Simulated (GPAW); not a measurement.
# Near-edge structure at the S K edge of NaYS2 (R-3m), part 2 of 3

What does one-electron theory with a core hole give for the S K edge of NaYS2 (R-3m)?

GPAW 26.7.0; X-ray absorption from dipole matrix elements to empty bands, plane-wave PAW LDA.

So far. Step 2 (Ground state of the crystal): The mesh shows a gap of 2.16 eV, so the hole is first treated in a charged cell, without the excited electron. Step 3 (Spectrum without a core hole, S atom 2): Main maxima below 24 eV (height): 1.8 eV (0.77), 3.9 eV (1.37), 6.7 eV (2.02), 12.8 eV (1.17), 16.8 eV (0.97) and 20.7 eV (0.85). A K edge sees empty p states; the first features are S p mixed into the empty d states of the Y neighbours, and the broad ones above probably into the cations' higher empty bands.

### Step 5. Spectrum with FCH, S atom 2

The holes are 6.9 Å apart. In GPAW the data set carries the hole's charge, so charge=0 means a charged cell and charge=-1 a neutral one. The excited electron is left out and a uniform background balances the charge. After the field has converged, empty bands are computed with the density fixed and the dipole matrix elements are summed.

Input file xas.py:

```python
import numpy as np
from ase import Atoms
from ase.parallel import parprint, paropen
from gpaw import GPAW, PW, FermiDirac, Mixer, MixerDif, setup_paths
from gpaw.test import gen
setup_paths.insert(0, '.')
gen('S', name='fch1s', xcname='LDA', corehole=(1, 0, 1), write_xml=True)
from gpaw.mpi import world
world.barrier()

atoms = Atoms('Y3S6Na3',
    cell=[[0, 6.85961402, 0],
     [5.9406, 3.42980701, 0],
     [-1.9802, -1.143269, -6.62233333]],
    scaled_positions=[[0, 0.5, 0.5],
     [0.33333333, 0.83333333, 0.5],
     [0.66666667, 0.16666667, 0.5],
     [0, 0.2426, 0.7278],
     [0.33333333, 0.57593333, 0.7278],
     [0.66666667, 0.90926667, 0.7278],
     [0, 0.7574, 0.2722],
     [0.33333333, 0.09073333, 0.2722],
     [0.66666667, 0.42406667, 0.2722],
     [0, 0, 0],
     [0.33333333, 0.33333333, 0],
     [0.66666667, 0.66666667, 0]],
    pbc=True)
atoms.calc = calc = GPAW(legacy_gpaw=True, mode=PW(500), xc='LDA', setups={3: 'fch1s'},
    kpts={'size': (2, 2, 2), 'gamma': True}, occupations=FermiDirac(0.02),
    charge=0, mixer=Mixer(0.1, 5, 50), maxiter=150,
    convergence={'density': 0.0001}, txt='scf.txt')
energy = atoms.get_potential_energy() + calc.get_reference_energy()
ef = calc.get_fermi_level()
out = dict(energy=energy, fermi=ef, forces=atoms.get_forces().tolist())
parprint(f'all-electron energy {energy:.4f} eV, Fermi level {ef:.4f} eV')
ev = np.array([[calc.get_eigenvalues(k, s) for k in range(len(calc.get_ibz_k_points()))] for s in range(calc.get_number_of_spins())])
out['homo'], out['lumo'], out['counts'] = ev[ev < ef].max(), ev[ev > ef].min(), sorted(set((ev < ef).sum((0, 2)).tolist()))
out['filled'] = (ev[:, 0] < ef).sum(1).tolist()

from ase.units import Ha
from gpaw.xas import dipole_matrix_elements
nb = int(calc.get_number_of_electrons() / 2) + 178
top, nb = nb, nb + 8 + nb // 12
nscf = calc.fixed_density(kpts={'size': (3, 3, 3), 'gamma': True}, nbands=nb,
    convergence={'bands': top, 'eigenstates': 1e-5}, maxiter=60, txt='nscf.txt')
cell = atoms.cell.array
ops = [cell.T @ U.T @ np.linalg.inv(cell.T) for U in nscf.wfs.kd.symmetry.op_scc]
filled = [45]  # bands filled in the ground state, by spin
E = np.arange(-6, 34, 0.1)
fwhm = np.interp(E, [4, 25], [0.9, 3.5])
Y, X, zero, highest = 0, 0, 1e9, 1e9
for spin in range(nscf.get_number_of_spins()):
    wfs = nscf.wfs
    A = dipole_matrix_elements(wfs.setups[3])
    eps = np.zeros((wfs.kd.nibzkpts, nb))
    d = np.zeros((3, A.shape[1], wfs.kd.nibzkpts, nb), complex)
    for kpt in wfs.kpt_u:
        if kpt.s == spin and 3 in kpt.P_ani:
            eps[kpt.k] = kpt.eps_n * Ha
            d[:, :, kpt.k] = (kpt.weight * wfs.nspins / 2) ** 0.5 * np.inner(A, kpt.P_ani[3])
    world.sum(eps)
    world.sum(d)
    T = np.einsum('amkn,bmkn->abkn', d, d.conj()).real
    T = sum(np.einsum('ai,ijkn,bj->abkn', R, T, R) for R in ops) / len(ops)
    empty = np.ones_like(eps, bool) & (np.arange(nb) >= filled[spin])
    zero, highest = min(zero, eps[empty].min()), min(highest, eps[:, top - 1].min())
    lines = [(eps, T, empty)] if spin == 0 else lines + [(eps, T, empty)]
for eps, T, empty in lines:
    f = np.einsum('aakn->akn', T).reshape(3, -1)
    x = eps.ravel() - zero
    w = np.interp(x, E, fwhm) / 2.35482
    g = np.exp(-0.5 * ((E[:, None] - x) / w) ** 2) / (w * (2 * np.pi) ** 0.5)
    Y = Y + (f * empty.ravel()) @ g.T
    X = X + (f * ~empty.ravel()) @ g.T
out.update(E=E.round(2).tolist(), xas=Y.tolist(), xes=X.tolist(), zero=zero, valid=highest - zero, nk=len(eps), nb=nb)
for i in range(0, len(E), 10):
    parprint(f'{E[i]:7.2f}', *(f'{v:10.3e}' for v in Y[:, i]))
import json
with paropen('out.json', 'w') as f:
    json.dump(out, f)
```

Run with:

```console
$ OMP_NUM_THREADS=1 mpirun -n 4 gpaw python xas.py
```

Numbers of over 12 decimals in the logs are rounded to 6 here.

The program printed:

```text
Input parameters:
  convergence: {density: 0.0001}
  kpts: {gamma: True,
         size: (2, 2, 2)}
  maxiter: 150
  mixer: {backend: pulay,
          beta: 0.1,
          method: separate,
          nmaxold: 5,
          weight: 50}
  mode: {ecut: 500.0,
         name: pw}
  occupations: {fixmagmom: False,
                name: fermi-dirac,
                width: 0.02}
  setups: {3: fch1s}

Initialize ...

[... PAW data sets ...]

Reference energy: -351622.258697  # eV

Spin-paired calculation

[... convergence settings ...]
Symmetries present (total): 1
  [... symmetry matrices ...]

8 k-points: 2 x 2 x 2 Monkhorst-Pack grid + [1/4,1/4,1/4]
8 k-points in the irreducible part of the Brillouin zone
       k-points in crystal coordinates                weights
   0:     0.00000000    0.00000000    0.00000000          1/8
   1:     0.00000000    0.00000000    0.50000000          1/8
   2:     0.00000000    0.50000000    0.00000000          1/8
   3:     0.00000000    0.50000000    0.50000000          1/8
   4:     0.50000000    0.00000000    0.00000000          1/8
   5:     0.50000000    0.00000000    0.50000000          1/8
   6:     0.50000000    0.50000000    0.00000000          1/8
   7:     0.50000000    0.50000000    0.50000000          1/8

Wave functions: Plane wave expansion
  Cutoff energy: 500.000 eV
  Number of coefficients (min, max): 6826, 6891
  Pulay-stress correction: 0.000000 eV/Ang^3 (de/decut=0.000000)
  Using FFTW library
  Wavefunction extrapolation:
    Improved wavefunction reuse through dual PAW basis

Occupation numbers: Fermi-Dirac:
  width: 0.0200  # eV

Eigensolver
   Davidson(niter=2)

Densities:
  Coarse grid: 36*36*40 grid
  Fine grid: 72*72*80 grid
  Total Charge: 1.000000

Density mixing:
  Method: separate
  Backend: pulay
  Linear mixing parameter: 0.1
  old densities: 5
  Width of damping distribution: 1.1
  Damping of long wavelength oscillations: 50

[... Hamiltonian set-up ...]
Number of atoms: 12
Number of atomic orbitals: 84
Number of bands in calculation: 58
Number of valence electrons: 90
Bands to converge: occupied

... initialized

Initializing position-dependent things.

Density initialized from atomic densities
Creating initial wave functions:
  58 bands from LCAO basis set

                      Na

              Na
                S
       Na
         SY        SY
                      S

             YS

       S

Atomic positions and initial magnetic moments

Positions:
   0 Y      1.980200    1.143269   -3.311167    ( 0.0000,  0.0000,  0.0000)
   1 Y      3.960400    4.573076   -3.311167    ( 0.0000,  0.0000,  0.0000)
   2 Y      0.000000    4.573076   -3.311167    ( 0.0000,  0.0000,  0.0000)
   3 S      0.000000    0.000000   -4.819734    ( 0.0000,  0.0000,  0.0000)
   4 S      1.980200    3.429807   -4.819734    ( 0.0000,  0.0000,  0.0000)
   5 S      3.960400    6.859614   -4.819734    ( 0.0000,  0.0000,  0.0000)
   6 S      3.960400    2.286538   -1.802599    ( 0.0000,  0.0000,  0.0000)
   7 S     -0.000000    2.286538   -1.802599    ( 0.0000,  0.0000,  0.0000)
   8 S      1.980200    5.716345   -1.802599    ( 0.0000,  0.0000,  0.0000)
   9 Na     0.000000    0.000000    0.000000    ( 0.0000,  0.0000,  0.0000)
  10 Na     1.980200    3.429807    0.000000    ( 0.0000,  0.0000,  0.0000)
  11 Na     3.960400    6.859614    0.000000    ( 0.0000,  0.0000,  0.0000)

Unit cell:
           periodic     x           y           z      points  spacing
  1. axis:    yes    0.000000    6.859614    0.000000    36     0.1650
  2. axis:    yes    5.940600    3.429807    0.000000    36     0.1581
  3. axis:    yes   -1.980200   -1.143269   -6.622333    40     0.1656

  Lengths:   6.859614   6.859614   7.005966
  Angles:  109.048605  99.391818  60.000000

Effective grid spacing dv^(1/3) = 0.1733

iter:   1   -91.899736
iter:   2   -90.453527   -1.45  -1.12
iter:   3   -88.162263   -0.93  -1.19
iter:   4   -88.133692   -2.17  -1.48
iter:   5   -88.186312   -1.93  -1.54
iter:   6   -88.114409   -2.11  -1.96
iter:   7   -88.082364   -2.62  -2.21
iter:   8   -88.079705c  -4.11  -2.57
iter:   9   -88.079052c  -3.49  -2.79
iter:  10   -88.076975c  -4.01  -2.80
iter:  11   -88.076924c  -5.31  -3.38
iter:  12   -88.076891c  -5.94  -3.47
iter:  13   -88.076894c  -5.99  -3.64
iter:  14   -88.076884c  -6.62  -3.70
iter:  15   -88.076880c  -6.79  -3.78
iter:  16   -88.076881c  -6.43  -3.86
iter:  17   -88.076882c  -7.07  -4.08c
iter:  18   -88.076881c  -7.39  -4.25c
iter:  19   -88.076881c  -8.17c -4.56c

Converged after 19 iterations.

Dipole moment: (-0.578037, -0.333730, -0.439546) |e|*Ang

Energy contributions relative to reference atoms: (reference = -351622.258697)

Kinetic:        +35.173138
Potential:      -58.656348
External:        +0.000000
XC:             -63.844726
Entropy (-ST):   -0.000000
Local:           -0.748945
SIC:             +0.000000
--------------------------
Free energy:    -88.076881
Extrapolated:   -88.076881

Showing only first 2 kpts
 Kpt  Band  Eigenvalues  Occupancy
  0    43      3.37839    2.00000
  0    44      3.40389    2.00000
  0    45      6.80038    0.00000
  0    46      6.80620    0.00000

  1    43      3.28993    2.00000
  1    44      3.31134    2.00000
  1    45      6.84136    0.00000
[...]
Fermi level: 4.39826

Gap: 2.188 eV
Transition (v -> c):
  (s=0, k=0, n=44, [0.00, 0.00, 0.00]) -> (s=0, k=3, n=45, [0.00, 0.50, 0.50])
Direct/indirect transitions are different
Direct gap: 2.435 eV
Transition at: (s=0, k=3, n=44, [0.00, 0.50, 0.50])

Forces in eV/Ang:
  0 Y     0.85534    0.49383    0.68861
  1 Y    -0.85233    0.49431    0.70379
  2 Y     0.00192   -0.98530    0.70378
  3 S    -0.00196   -0.00113   -0.29622
  4 S     0.00130    0.00917    0.15419
  5 S     0.00859   -0.00346    0.15419
  6 S     0.01220    0.00705   -0.49953
  7 S     0.03562   -0.09050   -0.49731
  8 S    -0.06057    0.07610   -0.49731
  9 Na   -0.19854   -0.11462   -0.20048
 10 Na   -0.00057    0.23018   -0.20926
 11 Na    0.19906   -0.11559   -0.20926
Scalar-relativistic atomic LDA calculation for S (Sulfur, Z=16)
Core hole in 1s state (1s occupation: 1.0)
450 radial gridpoints.
|------------------------------------------------|
|------------------------------------------------|
[... the atom generator's iteration count ...]

Energy contributions:
-------------------------
Kinetic:     +307.027779
XC:           -20.036781
Potential:   -593.463960
-------------------------
Total:       -306.472962

state      eigenvalue         ekin         rmax
-----------------------------------------------
1s^1.0 :   -94.587655   125.271961        0.063
2s^2.0 :    -9.346963    20.537295        0.374
2p^6.0 :    -7.528664    20.376522        0.303
3s^2.0 :    -1.141348     3.532854        1.290
3p^4.0 :    -0.722112     2.839097        1.384
-----------------------------------------------
(units: Bohr and Hartree)

Generating PAW setup
Kinetic energy of the core from tauc = 289.375410
Cutoffs:
rc(s)=1.840
rc(p)=1.850
rc(d)=1.700
rc(vbar)=1.720
rc(comp)=1.430
rc(nct)=1.850

Kinetic energy of the core states: 288.605682
Charge: 1.0
Core electrons: 9.0
Valence electrons: 6.0
Pseudo-core charge: 0.024693
Shape function alpha=4.890
Pseudo-electron charge 6.344591
state    eigenvalue         norm
--------------------------------
3s(2) :    -1.141348     1.235204
*s    :    -0.141348
3p(4) :    -0.722112     0.962372
*p    :     0.277888
*d    :     0.000000
--------------------------------

Diagonalizing with gridspacing h=0.050

state   all-electron     PAW
-------------------------------
3s:      -1.141348    -1.142157
3p:      -0.722112    -0.722797
*d:                   -0.153507
*f:                   -0.016109
-------------------------------
all-electron energy -351710.3356 eV, Fermi level 4.3983 eV
[...]
31.00  1.989e-06  1.978e-06  1.930e-06
  32.00  1.920e-06  1.914e-06  2.119e-06
  33.00  1.951e-06  1.951e-06  2.357e-06
```

The job ended after 2.1 min (4 MPI ranks of Intel Xeon 6975P-C (Granite Rapids), shared host; peak memory 0.55 GiB).

The S K spectrum, S atom 2, full core hole (charged cell) (energy from the lowest empty level; intensity scaled to a mean of 1 over the first 20 eV; polarised curves are means over the symmetry-equivalent atoms):

```csv
E (eV),isotropic,ε ⊥ c,ε ∥ c
-2.0,0.00,0.00,0.00
-1.4,0.00,0.00,0.00
-0.8,0.01,0.00,0.02
-0.2,0.12,0.07,0.23
0.4,0.38,0.30,0.56
1.0,0.69,0.66,0.74
1.6,0.66,0.65,0.69
2.2,0.94,1.05,0.73
2.8,1.13,1.34,0.72
3.4,1.60,1.87,1.05
4.0,1.34,1.22,1.60
4.6,1.53,1.24,2.13
5.2,1.71,1.48,2.15
5.8,1.75,1.73,1.80
6.4,1.71,1.93,1.28
7.0,1.42,1.59,1.06
7.6,1.09,1.18,0.90
8.2,0.94,1.04,0.74
8.8,0.81,0.87,0.69
9.4,0.71,0.70,0.74
10.0,0.71,0.65,0.82
10.6,0.76,0.71,0.87
11.2,0.88,0.84,0.94
11.8,0.96,0.92,1.03
12.4,0.92,0.84,1.08
13.0,0.85,0.74,1.08
13.6,0.87,0.76,1.07
14.2,0.95,0.89,1.05
14.8,1.02,1.02,1.01
15.4,1.02,1.07,0.94
16.0,0.95,1.01,0.83
16.6,0.84,0.89,0.72
17.2,0.74,0.78,0.67
17.8,0.72,0.73,0.68
18.4,0.76,0.76,0.75
19.0,0.83,0.83,0.83
19.6,0.89,0.89,0.90
20.2,0.92,0.92,0.92
20.8,0.91,0.91,0.90
21.4,0.87,0.88,0.86
22.0,0.83,0.84,0.82
22.6,0.81,0.82,0.80
23.2,0.83,0.83,0.82
23.8,0.88,0.87,0.89
24.4,0.96,0.94,0.98
25.0,1.05,1.03,1.08
25.6,1.13,1.13,1.15
26.2,1.19,1.21,1.17
26.8,1.22,1.26,1.14
27.4,1.20,1.26,1.07
28.0,1.14,1.22,0.99
28.6,1.05,1.13,0.90
29.2,0.96,1.02,0.83
29.8,0.87,0.92,0.77
30.4,0.80,0.83,0.75
31.0,0.77,0.78,0.76
31.6,0.77,0.75,0.79
```

Main maxima below 24 eV (height): 1.1 eV (0.70), 3.5 eV (1.60), 6.0 eV (1.77), 11.9 eV (0.96), 15.2 eV (1.03) and 20.3 eV (0.92). 

The hole costs E(hole) − E(ground) = 2468.04 eV, and the lowest empty level of the hole cell on the spectrum's mesh lies at 5.82 eV, which puts the zero at 2473.85 eV. One term is added: -16.82 eV, since the hole is spin-paired here and a spin-polarised one costs that much less in the free atom (computed apart). The photon energy is then 2457.03 eV. The functional and the charged cell's background leave an error in such absolute values: in the free atom LDA prices this hole 9.1 eV below PBE (computed apart), and PBE is itself good to a few eV.

### Step 6. Spectrum with HCH, S atom 2

The holes are 6.9 Å apart. The data set carries half a charge, which charge=0 leaves uncompensated but for the background. Half a hole is Slater's transition state, a compromise that weakens the attraction. After the field has converged, empty bands are computed with the density fixed and the dipole matrix elements are summed.

Changed against the first core-hole run: core hole from full to half.

Edit xas.py of step 5 so:

```diff
@@ -6,3 +6,3 @@
 setup_paths.insert(0, '.')
-gen('S', name='fch1s', xcname='LDA', corehole=(1, 0, 1), write_xml=True)
+gen('S', name='hch1s', xcname='LDA', corehole=(1, 0, 0.5), write_xml=True)
 from gpaw.mpi import world
@@ -27,3 +27,3 @@
     pbc=True)
-atoms.calc = calc = GPAW(legacy_gpaw=True, mode=PW(500), xc='LDA', setups={3: 'fch1s'},
+atoms.calc = calc = GPAW(legacy_gpaw=True, mode=PW(500), xc='LDA', setups={3: 'hch1s'},
     kpts={'size': (2, 2, 2), 'gamma': True}, occupations=FermiDirac(0.02),
```

The program printed:

```text
Input parameters:
  convergence: {density: 0.0001}
  kpts: {gamma: True,
         size: (2, 2, 2)}
  maxiter: 150
  mixer: {backend: pulay,
          beta: 0.1,
          method: separate,
          nmaxold: 5,
          weight: 50}
  mode: {ecut: 500.0,
         name: pw}
  occupations: {fixmagmom: False,
                name: fermi-dirac,
                width: 0.02}
  setups: {3: hch1s}

Initialize ...

[...]
*p    :     0.525881
*d    :     0.000000
--------------------------------

Diagonalizing with gridspacing h=0.050

state   all-electron     PAW
-------------------------------
3s:      -0.872749    -0.873465
3p:      -0.474119    -0.474660
*d:                   -0.023368
*f:                    0.031416
-------------------------------
all-electron energy -352965.1628 eV, Fermi level 4.2381 eV
[...]
32.00  2.141e-06  2.138e-06  2.184e-06
  33.00  2.143e-06  2.141e-06  2.439e-06
[key lines of the parts left out:]
Converged after 17 iterations.
Dipole moment: (-0.249330, -0.143951, -0.197397) |e|*Ang
Free energy:    -78.226124
Fermi level: 4.23812
```

The job ended after 2.1 min (4 MPI ranks; peak memory 0.55 GiB).

```csv
E (eV),first run,this run
-2.0,0.00,0.00
-1.0,0.00,0.00
0.0,0.20,0.20
1.0,0.69,0.65
2.0,0.84,0.73
3.0,1.30,1.01
4.0,1.34,1.23
5.0,1.70,1.60
6.0,1.77,1.78
7.0,1.42,1.66
8.0,0.98,1.20
9.0,0.77,0.88
10.0,0.71,0.75
11.0,0.83,0.82
12.0,0.96,0.99
13.0,0.85,0.88
14.0,0.92,0.91
15.0,1.03,1.02
16.0,0.95,0.97
17.0,0.77,0.79
18.0,0.72,0.71
19.0,0.83,0.79
20.0,0.91,0.88
21.0,0.90,0.88
22.0,0.83,0.81
23.0,0.82,0.76
24.0,0.90,0.81
25.0,1.05,0.94
26.0,1.18,1.09
27.0,1.22,1.18
28.0,1.14,1.16
29.0,0.99,1.04
30.0,0.84,0.89
31.0,0.77,0.78
32.0,0.78,0.76
```

Against the first run the r.m.s. difference is 10 %. The highest intensity below 16 eV goes from 6.0 eV (1.77) to 6.3 eV (1.81).

### Step 7. Reference energy of the cell

The cell and mesh change for the next run, so it gets a reference energy of its own.

Input file scf.py:

```python
import numpy as np
from ase import Atoms
from ase.parallel import parprint, paropen
from gpaw import GPAW, PW, FermiDirac, Mixer, MixerDif, setup_paths
from gpaw.test import gen
setup_paths.insert(0, '.')
gen('S', name='nch1s', xcname='LDA', corehole=(1, 0, 0), write_xml=True)
from gpaw.mpi import world
world.barrier()

atoms = Atoms('YS2Na',
    cell=[[-1.9802, 3.42980701, 0],
     [1.9802, 3.42980701, 0],
     [-1.9802, -1.143269, -6.62233333]],
    scaled_positions=[[0.5, 0, 0.5],
     [0.7574, 0.4852, 0.7278],
     [0.2426, 0.5148, 0.2722],
     [0, 0, 0]],
    pbc=True)
atoms.calc = calc = GPAW(legacy_gpaw=True, mode=PW(500), xc='LDA', setups={1: 'nch1s'},
    kpts={'size': (4, 4, 4), 'gamma': True}, occupations=FermiDirac(0.02),
    charge=0, mixer=Mixer(0.1, 5, 50), maxiter=150,
    convergence={'density': 0.0001}, txt='scf.txt')
energy = atoms.get_potential_energy() + calc.get_reference_energy()
ef = calc.get_fermi_level()
out = dict(energy=energy, fermi=ef, forces=atoms.get_forces().tolist())
parprint(f'all-electron energy {energy:.4f} eV, Fermi level {ef:.4f} eV')
ev = np.array([[calc.get_eigenvalues(k, s) for k in range(len(calc.get_ibz_k_points()))] for s in range(calc.get_number_of_spins())])
out['homo'], out['lumo'], out['counts'] = ev[ev < ef].max(), ev[ev > ef].min(), sorted(set((ev < ef).sum((0, 2)).tolist()))
out['filled'] = (ev[:, 0] < ef).sum(1).tolist()
import json
with paropen('out.json', 'w') as f:
    json.dump(out, f)
```

Run with:

```console
$ OMP_NUM_THREADS=1 mpirun -n 4 gpaw python scf.py
```

The program printed:

```text
Input parameters:
  convergence: {density: 0.0001}
  kpts: {gamma: True,
         size: (4, 4, 4)}
  maxiter: 150
  mixer: {backend: pulay,
          beta: 0.1,
          method: separate,
          nmaxold: 5,
          weight: 50}
  mode: {ecut: 500.0,
         name: pw}
  occupations: {fixmagmom: False,
                name: fermi-dirac,
                width: 0.02}
  setups: {1: nch1s}

Initialize ...

[...]
warnings.warn('Using symmetrized grid: ({},{},{}).\n'.format(*N_c))
<dir> UserWarning: Using symmetrized grid: (40,40,40).

  warnings.warn('Using symmetrized grid: ({},{},{}).\n'.format(*N_c))
<dir> UserWarning: Initial realspace grid (21,21,40) inconsistent with symmetries.
  warnings.warn(
<dir> UserWarning: Using symmetrized grid: (40,40,40).

  warnings.warn('Using symmetrized grid: ({},{},{}).\n'.format(*N_c))
all-electron energy -118059.4518 eV, Fermi level 4.1502 eV
[key lines of the parts left out:]
Converged after 14 iterations.
Dipole moment: (-0.000000, -0.000000, 0.000000) |e|*Ang
Free energy:    -23.688976
Fermi level: 4.15015
```

Elapsed: 13 s, on 4 MPI ranks; peak memory 0.28 GiB.

(Continued in part 3 of 3.)

[Banner, clock and machine lines of the logs are left out without a mark of their own.]

[Logs are printed without paths, hosts, clocks, repeated set-up lines and the standing remarks that a program may print on its own settings, such as how far it seeks lower states.]

[Hosts, paths, dates, database ids (printed as entryN), source tags and the programs' standing remarks are cut or masked in the printed files.]

[Lists of maxima count a maximum above −3 eV only where it reaches 4 % of the highest in the window and stands out from its surroundings by 2 % of it (1.5 % where it reaches 55 %); shoulders and weaker maxima are passed over, and of the rest the first, up to two pre-edge ones and the few strongest are named.]
